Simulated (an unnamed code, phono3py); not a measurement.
## Heat carried by phonons in CeO2 (Fm-3m)

Aim: the lattice thermal conductivity of CeO2 against temperature, and which phonons carry it.

Measurements to reproduce:
- thermal conductivity 10.8 W/m/K near room temperature (given in “Predicting the lattice thermal conductivity of solids by solving the Boltzmann transport equation: AFLOW - AAPL an automated, accurate and efficient framework”, 2017, arXiv:1611.05481)

Calculated with the unnamed code; DFT PBEsol, scalar-relativistic, plane waves, PAW.

This is a report of a sequence of runs, with most program output left out.

### Step 1. The starting structure

The structure is cubic, space group Fm-3m (No. 225). The conventional cell has a = 5.407 Å, b = 5.407 Å, c = 5.407 Å, α = 90.00°, β = 90.00°, γ = 90.00°. Nearest to Ce lie 8 O at 2.34 Å. O has 4 Ce at 2.34 Å nearest. Farther neighbours and most contacts between anions are not listed.

### Step 2. A first coarse run

Before spending time, one coarse run tells the gap and the pressure of the starting cell.

input.yaml reads:

```yaml
crystal:
  lattice:
    - [0.0, 2.70365, 2.70365]
    - [2.70365, 0.0, 2.70365]
    - [2.70365, 2.70365, 0.0]
  atoms:
    - { symbol: Ce, position: [0.0, 0.0, 0.0] }
    - { symbol: O, position: [0.25, 0.25, 0.25] }
    - { symbol: O, position: [0.75, 0.75, 0.75] }
kpoints:
  mp_grid: { grid: [6, 6, 6] }
hamiltonian:
  xc: pbesol
scf:
  occupations: { method: gaussian, width: 0.1 }
output:
  forces: true
  stress: true
  eigenvalues: true
```

Command:

```
$ dft run input.yaml --threads 16 --pin off --max-ram 30720MiB --backend cpu --events-out ev --progress --plain --runs-dir out
```

Wall time 0.61 s (16 threads of Arm Neoverse N1, shared host); peak memory 0.36 GiB; 3.2 s of CPU time.

Numbers from this step:

| Quantity | Value |
| --- | --- |
| pressure | -0.9767 GPa |
| gap on the k-mesh | 2.096 eV |
| volume per atom | 13.18 Å³ |

The start is under -0.98 GPa at this level and looks like an insulator or semiconductor on this mesh.

### Step 3. Relaxation

Phonons are second derivatives about a minimum, so cell and atoms are relaxed first, inside the symmetry of the start.

input.yaml, the sections that differ from step 2:

```yaml
kpoints:
  mp_grid: { grid: [10, 10, 10] }
scf:
  occupations: { method: gaussian, width: 0.02 }
relax:
  adjacent_minimum: "off"
  f_tol: 0.005
  max_steps: 80
  cell: { stress_tol: 0.05 }
# crystal, hamiltonian, output: as in step 2
```

Wall time 2.5 s (16 threads); peak memory 0.45 GiB.

Step by step:

```
step  energy less that of the first step (eV)  largest force component (eV/Å)  pressure (GPa)  volume (Å³)
   1                                   0.0000                          0.0000           -0.98        39.53
   2                                  -0.0016                          0.0000            0.75        39.18
   3                                  -0.0014                          0.0000            0.00        39.33
  4*                                  -0.0006                          0.0000           -0.04        39.33
```

Relaxation steps marked * repeat the geometry before them on a plane-wave basis chosen anew for their cell, so energy and pressure can jump there.

The run keeps the 48 symmetry operations that it works with, so distortions that break them were not tested.

```
conventional cell, symmetrised  before  after  change
                         a (Å)   5.407  5.398  -0.2 %
                         b (Å)   5.407  5.398  -0.2 %
                         c (Å)   5.407  5.398  -0.2 %
              volume (Å³/atom)   13.18  13.11  -0.5 %
```

Final coordinates:

```xyz
3
Lattice="0.0000 2.6992 2.6992 2.6992 0.0000 2.6992 2.6992 2.6992 0.0000" Properties=species:S:1:pos:R:3 pbc="T T T"
Ce    0.0000    0.0000    0.0000
O     1.3496    1.3496    1.3496
O     4.0488    4.0488    4.0488
```

Numbers from this step:

- pressure: -0.03744 GPa
- gap on the k-mesh: 2.016 eV
- volume per atom: 13.11 Å³

The cell shrank by 0.5 % in volume.

### Step 4. Tight relaxation

The thresholds are tightened for a last relaxation ahead of the phonons, and where mesh or smearing change with them the cell follows.

input.yaml reads:

```yaml
crystal:
  lattice:
    - [0.0, 2.6991871791, 2.6991871791]
    - [2.6991871791, 0.0, 2.6991871791]
    - [2.6991871791, 2.6991871791, 0.0]
  atoms:
    - { symbol: Ce, position: [0.0, 0.0, 0.0] }
    - { symbol: O, position: [0.25, 0.25, 0.25] }
    - { symbol: O, position: [0.75, 0.75, 0.75] }
kpoints:
  mp_grid: { grid: [12, 12, 12] }
hamiltonian:
  xc: pbesol
scf:
  occupations: { method: fixed }
output:
  forces: true
  stress: true
  eigenvalues: true
relax:
  adjacent_minimum: "off"
  f_tol: 0.001
  max_steps: 60
  cell: { stress_tol: 0.01 }
```

It took 2.7 s on 16 threads; peak memory 0.46 GiB.

Little changed from the start: no atom moved by 0.005 Å and no cell edge by 0.1 %.

This step gave:

```
pressure          : -0.001343 GPa
gap on the k-mesh : 1.994 eV
```

The residual pressure is -0.0013 GPa, small enough for phonons.

### Step 5. A faulty attempt

This input was changed on purpose, to see how the program answers.

input.yaml reads:

```yaml
crystal:
  lattice:
    - [0.0, 2.6990173365, 2.6990173365]
    - [2.6990173365, 0.0, 2.6990173365]
    - [2.6990173365, 2.6990173365, 0.0]
  atoms:
    - { symbol: Ce, position: [0.0, 0.0, 0.0] }
    - { symbol: O, position: [0.25, 0.25, 0.25] }
    - { symbol: O, position: [0.75, 0.75, 0.75] }
kpoints:
  mp_grid: { grid: [6, 6, 6] }
hamiltonian:
  xc: pbesol
scf:
  occupations: { method: fixed }
  max_iter: 100
output:
  eigenvalues: true
phonons:
  supercell: [2, 2, 2]
  dielectric: false
  third_order: { supercell: [2, 2, 2], pair_cutoff: 2.487 }
  lattice_thermal_conductivity:
    qmesh: [11, 11, 11]
    temperatures: [-10, 0, 300]
    isotope_mass_variance:
      - { species: Ce, variance: 2.25e-05 }
      - { species: O, variance: 3.359e-05 }
```

Wall time 0.04 s (16 threads); peak memory 0.032 GiB.

The input was rejected at the start.

The program's message: “Error: invalid value for `phonons.lattice_thermal_conductivity.temperatures`: every temperature must be finite and > 0; got -10 K”

The fault put into the input: a temperature of 0 K or below.

### Step 6. A cheap rung

A small supercell and a short cutoff cost little, and show how far such settings carry.

input.yaml, the sections that differ from step 5:

```yaml
scf:
  occupations: { method: fixed }
phonons:
  method: fd
  dielectric: true
  supercell: [2, 2, 2]
  temperatures: { t_max: 1000, t_step: 50 }
  qpath:
    path:
      - [[0.0, 0.0, 0.0], [0.5, 0.0, 0.5], [0.625, 0.25, 0.625]]
      - [[0.375, 0.375, 0.75], [0.0, 0.0, 0.0], [0.5, 0.5, 0.5], [0.5, 0.25, 0.75], [0.5, 0.0, 0.5]]
    npoints: 10
  third_order: { supercell: [2, 2, 2], pair_cutoff: 2.849 }
  lattice_thermal_conductivity:
    qmesh: [11, 11, 11]
    temperatures: [100.0, 150.0, 200.0, 300.0, 400.0, 500.0, 600.0, 800.0]
    isotope_mass_variance:
      - { species: Ce, variance: 2.25e-05 }
      - { species: O, variance: 3.359e-05 }
# crystal, kpoints, hamiltonian, output: as in step 5
```

It took 5 min on 16 threads; peak memory 3 GiB.

This step gave:

* lowest frequency on the path: 0 cm⁻¹
* zero-point energy: 0.1676 eV/cell
* point group: m-3m
* highest frequency: 572.5 cm⁻¹
* Debye temperature from the second moment: 613 K
* κ at 300 K (relaxation time): 15.23 W/m/K
* κ at 300 K (full solution): 15.47 W/m/K
* dipole term: run
* mean free path at half of κ: 12.7 nm
* share of κ above the three lowest branches: 0.29
* third-order blocks: 159
* periodic aliases dropped: 0
* largest relative sum-rule correction: 0.2860
* displaced cells, third order: 33

W/m/K. Kappa, by row:

```
T (K)  RTA xx  RTA yy  RTA zz  full xx  full yy  full zz  coherence part xx  coherence part yy  coherence part zz     ending  iterations  least Ritz value
  100   59.51   59.51   59.51     59.4     59.4     59.4            0.09099            0.09099            0.09099  converged           7             0.749
  150   32.86   32.86   32.86       33       33       33             0.1326             0.1326             0.1326  converged           7             0.766
  200   23.34   23.34   23.34    23.57    23.57    23.57             0.1833             0.1833             0.1833  converged           6             0.775
  300   15.23   15.23   15.23    15.47    15.47    15.47             0.2721             0.2721             0.2721  converged           6             0.782
  400   11.48   11.48   11.48    11.68    11.68    11.68              0.337              0.337              0.337  converged           6             0.785
  500   9.274   9.274   9.274    9.445    9.445    9.445             0.3851             0.3851             0.3851  converged           6             0.786
  600   7.822   7.822   7.822    7.969    7.969    7.969             0.4219             0.4219             0.4219  converged           6             0.787
  800   6.019   6.019   6.019    6.133    6.133    6.133             0.4735             0.4735             0.4735  converged           6             0.788
```

This rung gives 15.2 W/(m K) at 300 K by relaxation time, but with 24 atoms, 2 neighbour distances inside the cutoff and a 11×11×11 mesh it is a test, not the conductivity of the crystal.

(Part 1 of 2 ends here.)

[Logs are printed without paths, hosts, clocks, repeated set-up lines and the standing remarks that a program may print on its own settings, such as how far it seeks lower states.]

[Hosts, paths, dates, database ids (printed as entryN), source tags and the programs' standing remarks are cut or masked in the printed files.]

[A step with changed settings may run another functional than the one named; its input shows which.]
